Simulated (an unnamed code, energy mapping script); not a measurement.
# Spin model of CrCl3 monolayer from collinear orders

How strongly do the moments of CrCl3 monolayer couple under PBE+U (2.45 eV)? The plan is to run several orders and fit a Heisenberg model.

Calculated with the unnamed code; PBE with U = 2.45 eV on Cr d, ortho-atomic projectors; plane waves, U on orthogonalised atomic orbitals unless named otherwise, collinear spin, no spin–orbit coupling.

Report form: the programs' logs are mostly left out.

### Step 1. Set-up

The cell holds 8 atoms: 2 Cr and 6 Cl. Cell: a = 5.996 Å, b = 5.996 Å, c = 17.681 Å, α = 90.0°, β = 90.0°, γ = 120.0°. It derives from CrCl3. one layer cut from the bulk crystal, unrelaxed, 15 A of vacuum. Vacuum lies along c.

The cell comes from a database of computed structures, and need not be the one that the compound takes in experiment.

The U corrects the self-interaction that lets semilocal functionals spread d and f electrons too far. Its value here is typed, not computed.

### Step 2. Probe run

One run in the crystal's own cell, under PBEsol with U = 3.85 eV on Cr d, ortho-atomic projectors, shows which elements keep a moment. Transition or f elements with 0.3 μB or more enter the spin model; moments induced on other atoms do not.

File input.yaml:

```yaml
crystal:
  lattice:
    - [5.996021774, -3.0098e-05, 0.0]
    - [-2.993902, 5.195077279, 0.0]
    - [0.0, 0.0, 17.680622]
  atoms:
    - { symbol: Cr, position: [0.48118025, 0.14908575, 0.500001], spin: 3.0 }
    - { symbol: Cl, position: [0.814605, 0.171603, 0.575459] }
    - { symbol: Cl, position: [0.458663, 0.815661, 0.424543] }
    - { symbol: Cl, position: [0.4575795, 0.4589115, 0.575808] }
    - { symbol: Cl, position: [0.1713545, 0.1726865, 0.424194] }
    - { symbol: Cl, position: [0.170271, 0.815937, 0.575459] }
    - { symbol: Cl, position: [0.814329, 0.459995, 0.424543] }
    - { symbol: Cr, position: [0.14775375, 0.48251225, 0.500001], spin: 3.0 }
magnetization:
  spin_polarized: true
kpoints:
  mp_grid: { grid: [5, 5, 1] }
hamiltonian:
  xc: pbesol
  hubbard:
    sites: [{ species: Cr, l: d, u_eff: 3.85 }]
    projectors: ortho-atomic
scf:
  occupations: { method: fermi_dirac, width: 0.05 }
output:
  eigenvalues: true
```

The run is started by

```console
dft run input.yaml --threads 4 --pin off --max-ram 8192MiB --backend cpu --events-out ev --progress --plain --runs-dir out
```

The job ended after 16 s (4 threads of Arm Neoverse V1, shared host; peak memory 1.3 GiB).

Spin moment in the sphere by atom:

```tsv
atom	spin moment in the sphere (μB)
Cr1	2.84
Cl2	-0.07
Cl3	-0.07
Cl4	-0.07
Cl5	-0.07
Cl6	-0.07
Cl7	-0.07
Cr8	2.84
```

The run ends ferromagnetic; Cr carries the moments.

### Step 3. Seed run in the crystal's own cell

A corrected shell can settle in several orbital fillings. One parallel run, with an occupation width a fifth wider than the orders use, therefore is to supply the occupation matrices. All orders start from them.

Changes to input.yaml since step 2:

```diff
@@ -19,8 +19,8 @@
 hamiltonian:
-  xc: pbesol
+  xc: pbe
   hubbard:
-    sites: [{ species: Cr, l: d, u_eff: 3.85 }]
+    sites: [{ species: Cr, l: d, u_eff: 2.45 }]
     projectors: ortho-atomic
 scf:
-  occupations: { method: fermi_dirac, width: 0.05 }
+  occupations: { method: fermi_dirac, width: 0.048 }
 output:
```

Elapsed: 14 s, on 4 threads; peak memory 1.3 GiB; 55 s of CPU time.

This step gave:

```
final state                       : ferromagnetic
electrons in the corrected shells : 4.511, 4.511 e
largest moment                    : 2.762 μB
```

### Step 4. Order 1: parallel, cell A of 8 atoms

The parallel order is the zero of energy for this cell and mesh.

input.yaml, the sections that differ from step 3:

```yaml
hamiltonian:
  xc: pbe
  hubbard:
    sites:
      - { species: Cr, l: d, u_eff: 2.45 }
      - { site: 0, l: d, u_eff: 2.45, starting_ns: [{ spin: up, occupation_matrix: cr1_major }, { spin: down, occupation_matrix: cr1_minor }] }
      - { site: 7, l: d, u_eff: 2.45, starting_ns: [{ spin: up, occupation_matrix: cr8_major }, { spin: down, occupation_matrix: cr8_minor }] }
    projectors: ortho-atomic
    occupation_matrices:
      cr1_major:
        matrix:
          - [0.986, 0.0, 0.001, 0.0, 0.0]
          - [0.0, 0.599, 0.001, 0.272, -0.001]
          - [0.001, 0.001, 0.599, 0.0, -0.273]
          - [0.0, 0.272, 0.0, 0.797, 0.001]
          - [0.0, -0.001, -0.273, 0.001, 0.796]
      cr1_minor:
        matrix:
          - [0.072, 0.0, 0.0, 0.0, 0.0]
          - [0.0, 0.194, 0.0, -0.082, 0.0]
          - [0.0, 0.0, 0.193, 0.0, 0.082]
          - [0.0, -0.082, 0.0, 0.137, 0.0]
          - [0.0, 0.0, 0.082, 0.0, 0.138]
      cr8_major:
        matrix:
          - [0.986, 0.0, 0.001, 0.0, 0.0]
          - [0.0, 0.599, 0.001, 0.272, -0.001]
          - [0.001, 0.001, 0.599, 0.0, -0.273]
          - [0.0, 0.272, 0.0, 0.797, 0.001]
          - [0.0, -0.001, -0.273, 0.001, 0.796]
      cr8_minor:
        matrix:
          - [0.072, 0.0, 0.0, 0.0, 0.0]
          - [0.0, 0.194, 0.0, -0.082, 0.0]
          - [0.0, 0.0, 0.193, 0.0, 0.082]
          - [0.0, -0.082, 0.0, 0.137, 0.0]
          - [0.0, 0.0, 0.082, 0.0, 0.138]
scf:
  occupations: { method: fermi_dirac, width: 0.04 }
output:
  eigenvalues: true
  write_density: true
  write_potential: true
  elf: true
  volumetric_format: npy
# crystal, magnetization, kpoints: as in step 3
```

The job ended after 32 s (4 threads; peak memory 1.6 GiB).

Spin moment in the sphere by atom:

```tsv
atom	spin moment in the sphere (μB)
Cr1	2.76
Cl2	-0.04
Cl3	-0.04
Cl4	-0.04
Cl5	-0.04
Cl6	-0.04
Cl7	-0.04
Cr8	2.76
```

The run ends ferromagnetic.

Spin density in the ca plane at fractional y = 0.149, with atoms of Cr and Cl within 0.2 Å of it.

Values in e/Å³, 8 rows by 16 columns, each cell a mean:
```
0.0 0.0 0.0 0.0 0.0 0.0 0.0 0.0 0.0 0.0 0.0 0.0 0.0 0.0 0.0 0.0
0.0 0.0 0.0 0.0 0.0 0.0 0.0 0.0 0.0 0.0 0.0 0.0 0.0 0.0 0.0 0.0
0.0 0.0 0.0 0.0 0.0 0.0 0.0 0.1 0.0 0.0 0.0 0.0 0.0 0.0 0.0 0.0
0.0 0.0 0.0 0.0 0.0 0.0 0.0 0.8 1.0 0.0 0.0 0.0 0.0 0.0 0.0 0.0
0.0 0.0 0.0 0.0 0.0 0.0 0.0 0.7 1.2 0.0 0.0 0.0 0.0 0.0 0.0 0.0
0.0 0.0 0.0 0.0 0.0 0.0 0.0 0.0 0.1 0.0 0.0 0.0 0.0 0.0 0.0 0.0
0.0 0.0 0.0 0.0 0.0 0.0 0.0 0.0 0.0 0.0 0.0 0.0 0.0 0.0 0.0 0.0
0.0 0.0 0.0 0.0 0.0 0.0 0.0 0.0 0.0 0.0 0.0 0.0 0.0 0.0 0.0 0.0
```
Columns run along c (17.7 Å), rows up along a (6.0 Å). Atoms in or near the plane, at fractional coordinates: Cr at (0.50, 0.48), Cl at (0.58, 0.81), Cl at (0.42, 0.17).

ELF in the ca plane at fractional y = 0.149, with atoms of Cr and Cl within 0.2 Å of it. It is the smooth field of the valence electrons, not physical close to the nuclei.

Ten even steps from '0' (0.00) to '9' (0.89), each cell a mean:
```
00000000000000012455312699985200000000000000
00000000000000000000004898998520000000000000
00000000000000000000015975899620000000000000
00000000000000000000014897998520000000000000
00000000000000000001112589986310000000000000
00000000000000000001255235431000000000000000
00000000000000000001599721000000000000000000
00000000000000000011599721000000000000000000
00000000000000012343246411000000000000000000
00000000000000147899631111000000000000000000
00000000000001379988962000000000000000000000
00000000000001479966972000000000000000000000
00000000000001379988972000000000000000000000
00000000000000147899841145431000000000000000
```
Columns run along c (17.7 Å), rows up along a (6.0 Å). Atoms in or near the plane, at fractional coordinates: Cr at (0.50, 0.48), Cl at (0.58, 0.81), Cl at (0.42, 0.17).

### Step 5. Compensated +− start in cell A (8 atoms)

This order reverses 3 of the 3 neighbours at 3.46 Å, 0 of the 6 neighbours at 6.00 Å and 3 of the 3 neighbours at 6.92 Å, counted for an average magnetic atom.

Changes to input.yaml since step 4:

```diff
@@ -13,3 +13,3 @@
     - { symbol: Cl, position: [0.814329, 0.459995, 0.424543] }
-    - { symbol: Cr, position: [0.14775375, 0.48251225, 0.500001], spin: 3.0 }
+    - { symbol: Cr, position: [0.14775375, 0.48251225, 0.500001], spin: -3.0 }
 magnetization:
@@ -24,3 +24,3 @@
       - { site: 0, l: d, u_eff: 2.45, starting_ns: [{ spin: up, occupation_matrix: cr1_major }, { spin: down, occupation_matrix: cr1_minor }] }
-      - { site: 7, l: d, u_eff: 2.45, starting_ns: [{ spin: up, occupation_matrix: cr8_major }, { spin: down, occupation_matrix: cr8_minor }] }
+      - { site: 7, l: d, u_eff: 2.45, starting_ns: [{ spin: up, occupation_matrix: cr8_minor }, { spin: down, occupation_matrix: cr8_major }] }
     projectors: ortho-atomic
```

The job ended after 34 s (4 threads; peak memory 1.5 GiB; 2.2 min of CPU time).

Spin moment in the sphere by atom:

```tsv
atom	spin moment in the sphere (μB)
Cr1	2.73
Cl2	0.00
Cl3	0.00
Cl4	0.00
Cl5	0.00
Cl6	0.00
Cl7	0.00
Cr8	-2.73
```

The run ends antiferromagnetic, 16.48 meV a magnetic atom above the parallel order of its cell.

Spin density in the ca plane at fractional y = 0.149, with atoms of Cr and Cl within 0.2 Å of it.

Ten even steps from '0' (0.0 e/Å³) to '9' (3.0 e/Å³), each cell a mean:
```
00000000000000000000000000000000000000000000
00000000000000000000000000000000000000000000
00000000000000000000000000000000000000000000
00000000000000000000000000000000000000000000
00000000000000000000000000000000000000000000
00000000000000000000022000000000000000000000
00000000000000000000279300000000000000000000
00000000000000000000279410000000000000000000
00000000000000000000013100000000000000000000
00000000000000000000000000000000000000000000
00000000000000000000000000000000000000000000
00000000000000000000000000000000000000000000
00000000000000000000000000000000000000000000
00000000000000000000000000000000000000000000
```
Columns run along c (17.7 Å), rows up along a (6.0 Å). Atoms in or near the plane, at fractional coordinates: Cr at (0.50, 0.48), Cl at (0.58, 0.81), Cl at (0.42, 0.17).

ELF in the ca plane at fractional y = 0.149, with atoms of Cr and Cl within 0.2 Å of it. It is the smooth field of the valence electrons, not physical close to the nuclei.

Values, 8 rows by 16 columns, each cell a mean:
```
0.00 0.00 0.00 0.00 0.00 0.05 0.26 0.19 0.58 0.82 0.51 0.04 0.00 0.00 0.00 0.00
0.00 0.00 0.00 0.00 0.00 0.01 0.03 0.06 0.68 0.69 0.68 0.09 0.00 0.00 0.00 0.00
0.00 0.00 0.00 0.00 0.00 0.01 0.06 0.12 0.48 0.79 0.47 0.04 0.00 0.00 0.00 0.00
0.00 0.00 0.00 0.00 0.00 0.01 0.06 0.42 0.50 0.20 0.05 0.00 0.00 0.00 0.00 0.00
0.00 0.00 0.00 0.00 0.00 0.03 0.17 0.41 0.56 0.07 0.01 0.00 0.00 0.00 0.00 0.00
0.00 0.00 0.00 0.00 0.02 0.35 0.76 0.56 0.14 0.08 0.02 0.00 0.00 0.00 0.00 0.00
0.00 0.00 0.00 0.00 0.05 0.57 0.74 0.73 0.12 0.03 0.01 0.00 0.00 0.00 0.00 0.00
0.00 0.00 0.00 0.00 0.02 0.41 0.82 0.70 0.16 0.26 0.07 0.00 0.00 0.00 0.00 0.00
```
Columns run along c (17.7 Å), rows up along a (6.0 Å). Atoms in or near the plane, at fractional coordinates: Cr at (0.50, 0.48), Cl at (0.58, 0.81), Cl at (0.42, 0.17).

### Step 6. Run 3 (parallel; cell B, 16 atoms)

A new cell needs its own zero of energy.

File input.yaml:

```yaml
crystal:
  lattice:
    - [5.996021774, -3.0098e-05, 0.0]
    - [-5.987804, 10.390154558, 0.0]
    - [0.0, 0.0, 17.680622]
  atoms:
    - { symbol: Cr, position: [0.48118025, 0.074542875, 0.500001], spin: 3.0 }
    - { symbol: Cr, position: [0.48118025, 0.574542875, 0.500001], spin: 3.0 }
    - { symbol: Cl, position: [0.814605, 0.0858015, 0.575459] }
    - { symbol: Cl, position: [0.814605, 0.5858015, 0.575459] }
    - { symbol: Cl, position: [0.458663, 0.4078305, 0.424543] }
    - { symbol: Cl, position: [0.458663, 0.9078305, 0.424543] }
    - { symbol: Cl, position: [0.4575795, 0.22945575, 0.575808] }
    - { symbol: Cl, position: [0.4575795, 0.72945575, 0.575808] }
    - { symbol: Cl, position: [0.1713545, 0.08634325, 0.424194] }
    - { symbol: Cl, position: [0.1713545, 0.58634325, 0.424194] }
    - { symbol: Cl, position: [0.170271, 0.4079685, 0.575459] }
    - { symbol: Cl, position: [0.170271, 0.9079685, 0.575459] }
    - { symbol: Cl, position: [0.814329, 0.2299975, 0.424543] }
    - { symbol: Cl, position: [0.814329, 0.7299975, 0.424543] }
    - { symbol: Cr, position: [0.14775375, 0.241256125, 0.500001], spin: 3.0 }
    - { symbol: Cr, position: [0.14775375, 0.741256125, 0.500001], spin: 3.0 }
magnetization:
  spin_polarized: true
kpoints:
  mp_grid: { grid: [5, 3, 1] }
hamiltonian:
  xc: pbe
  hubbard:
    sites:
      - { species: Cr, l: d, u_eff: 2.45 }
      - { site: 0, l: d, u_eff: 2.45, starting_ns: [{ spin: up, occupation_matrix: cr1_major }, { spin: down, occupation_matrix: cr1_minor }] }
      - { site: 1, l: d, u_eff: 2.45, starting_ns: [{ spin: up, occupation_matrix: cr1_major }, { spin: down, occupation_matrix: cr1_minor }] }
      - { site: 14, l: d, u_eff: 2.45, starting_ns: [{ spin: up, occupation_matrix: cr8_major }, { spin: down, occupation_matrix: cr8_minor }] }
      - { site: 15, l: d, u_eff: 2.45, starting_ns: [{ spin: up, occupation_matrix: cr8_major }, { spin: down, occupation_matrix: cr8_minor }] }
    projectors: ortho-atomic
    occupation_matrices:
      cr1_major:
        matrix:
          - [0.986, 0.0, 0.001, 0.0, 0.0]
          - [0.0, 0.599, 0.001, 0.272, -0.001]
          - [0.001, 0.001, 0.599, 0.0, -0.273]
          - [0.0, 0.272, 0.0, 0.797, 0.001]
          - [0.0, -0.001, -0.273, 0.001, 0.796]
      cr1_minor:
        matrix:
          - [0.072, 0.0, 0.0, 0.0, 0.0]
          - [0.0, 0.194, 0.0, -0.082, 0.0]
          - [0.0, 0.0, 0.193, 0.0, 0.082]
          - [0.0, -0.082, 0.0, 0.137, 0.0]
          - [0.0, 0.0, 0.082, 0.0, 0.138]
      cr8_major:
        matrix:
          - [0.986, 0.0, 0.001, 0.0, 0.0]
          - [0.0, 0.599, 0.001, 0.272, -0.001]
          - [0.001, 0.001, 0.599, 0.0, -0.273]
          - [0.0, 0.272, 0.0, 0.797, 0.001]
          - [0.0, -0.001, -0.273, 0.001, 0.796]
      cr8_minor:
        matrix:
          - [0.072, 0.0, 0.0, 0.0, 0.0]
          - [0.0, 0.194, 0.0, -0.082, 0.0]
          - [0.0, 0.0, 0.193, 0.0, 0.082]
          - [0.0, -0.082, 0.0, 0.137, 0.0]
          - [0.0, 0.0, 0.082, 0.0, 0.138]
scf:
  occupations: { method: fermi_dirac, width: 0.04 }
output:
  eigenvalues: true
```

Run time: 60 s. Hardware: 4 threads; peak memory 3.2 GiB.

The run ends ferromagnetic. For each magnetic atom its energy differs from the parallel run of the first cell by 0.00 meV, an error that one common reference would have brought in.

### Step 7. Compensated +−−+ start in cell B (16 atoms)

This order reverses 2 of the 3 neighbours at 3.46 Å, 4 of the 6 neighbours at 6.00 Å and 0 of the 3 neighbours at 6.92 Å, counted for an average magnetic atom.

Changes to input.yaml since step 6:

```diff
@@ -7,3 +7,3 @@
     - { symbol: Cr, position: [0.48118025, 0.074542875, 0.500001], spin: 3.0 }
-    - { symbol: Cr, position: [0.48118025, 0.574542875, 0.500001], spin: 3.0 }
+    - { symbol: Cr, position: [0.48118025, 0.574542875, 0.500001], spin: -3.0 }
     - { symbol: Cl, position: [0.814605, 0.0858015, 0.575459] }
@@ -20,3 +20,3 @@
     - { symbol: Cl, position: [0.814329, 0.7299975, 0.424543] }
-    - { symbol: Cr, position: [0.14775375, 0.241256125, 0.500001], spin: 3.0 }
+    - { symbol: Cr, position: [0.14775375, 0.241256125, 0.500001], spin: -3.0 }
     - { symbol: Cr, position: [0.14775375, 0.741256125, 0.500001], spin: 3.0 }
@@ -32,4 +32,4 @@
       - { site: 0, l: d, u_eff: 2.45, starting_ns: [{ spin: up, occupation_matrix: cr1_major }, { spin: down, occupation_matrix: cr1_minor }] }
-      - { site: 1, l: d, u_eff: 2.45, starting_ns: [{ spin: up, occupation_matrix: cr1_major }, { spin: down, occupation_matrix: cr1_minor }] }
-      - { site: 14, l: d, u_eff: 2.45, starting_ns: [{ spin: up, occupation_matrix: cr8_major }, { spin: down, occupation_matrix: cr8_minor }] }
+      - { site: 1, l: d, u_eff: 2.45, starting_ns: [{ spin: up, occupation_matrix: cr1_minor }, { spin: down, occupation_matrix: cr1_major }] }
+      - { site: 14, l: d, u_eff: 2.45, starting_ns: [{ spin: up, occupation_matrix: cr8_minor }, { spin: down, occupation_matrix: cr8_major }] }
       - { site: 15, l: d, u_eff: 2.45, starting_ns: [{ spin: up, occupation_matrix: cr8_major }, { spin: down, occupation_matrix: cr8_minor }] }
```

Wall time 56 s (4 threads); peak memory 3.3 GiB; 3.7 min of CPU time.

The run ends antiferromagnetic, 12.88 meV a magnetic atom above the parallel order of its cell.

### Step 8. Order 5: compensated +−+−, cell B of 16 atoms

This order reverses 1 of the 3 neighbours at 3.46 Å, 4 of the 6 neighbours at 6.00 Å and 3 of the 3 neighbours at 6.92 Å, counted for an average magnetic atom.

Changes to input.yaml since step 7:

```diff
@@ -20,4 +20,4 @@
     - { symbol: Cl, position: [0.814329, 0.7299975, 0.424543] }
-    - { symbol: Cr, position: [0.14775375, 0.241256125, 0.500001], spin: -3.0 }
-    - { symbol: Cr, position: [0.14775375, 0.741256125, 0.500001], spin: 3.0 }
+    - { symbol: Cr, position: [0.14775375, 0.241256125, 0.500001], spin: 3.0 }
+    - { symbol: Cr, position: [0.14775375, 0.741256125, 0.500001], spin: -3.0 }
 magnetization:
@@ -33,4 +33,4 @@
       - { site: 1, l: d, u_eff: 2.45, starting_ns: [{ spin: up, occupation_matrix: cr1_minor }, { spin: down, occupation_matrix: cr1_major }] }
-      - { site: 14, l: d, u_eff: 2.45, starting_ns: [{ spin: up, occupation_matrix: cr8_minor }, { spin: down, occupation_matrix: cr8_major }] }
-      - { site: 15, l: d, u_eff: 2.45, starting_ns: [{ spin: up, occupation_matrix: cr8_major }, { spin: down, occupation_matrix: cr8_minor }] }
+      - { site: 14, l: d, u_eff: 2.45, starting_ns: [{ spin: up, occupation_matrix: cr8_major }, { spin: down, occupation_matrix: cr8_minor }] }
+      - { site: 15, l: d, u_eff: 2.45, starting_ns: [{ spin: up, occupation_matrix: cr8_minor }, { spin: down, occupation_matrix: cr8_major }] }
     projectors: ortho-atomic
```

Run time: 56 s. Hardware: 4 threads; peak memory 3.2 GiB.

The run ends antiferromagnetic, 6.79 meV a magnetic atom above the parallel order of its cell.

(Continued in part 2 of 2.)

[Logs and program files are shortened in this print: banners, set-up blocks, solver, clock and traceback lines can be left out without a mark of their own.]

[Logs are printed without paths, hosts, clocks, repeated set-up lines and the standing remarks that a program may print on its own settings, such as how far it seeks lower states.]

[Hosts, paths, dates, database ids (printed as entryN), source tags and the programs' standing remarks are cut or masked in the printed files.]

[Where a cell is said to come from a database of computed structures, the database is the Materials Project.]
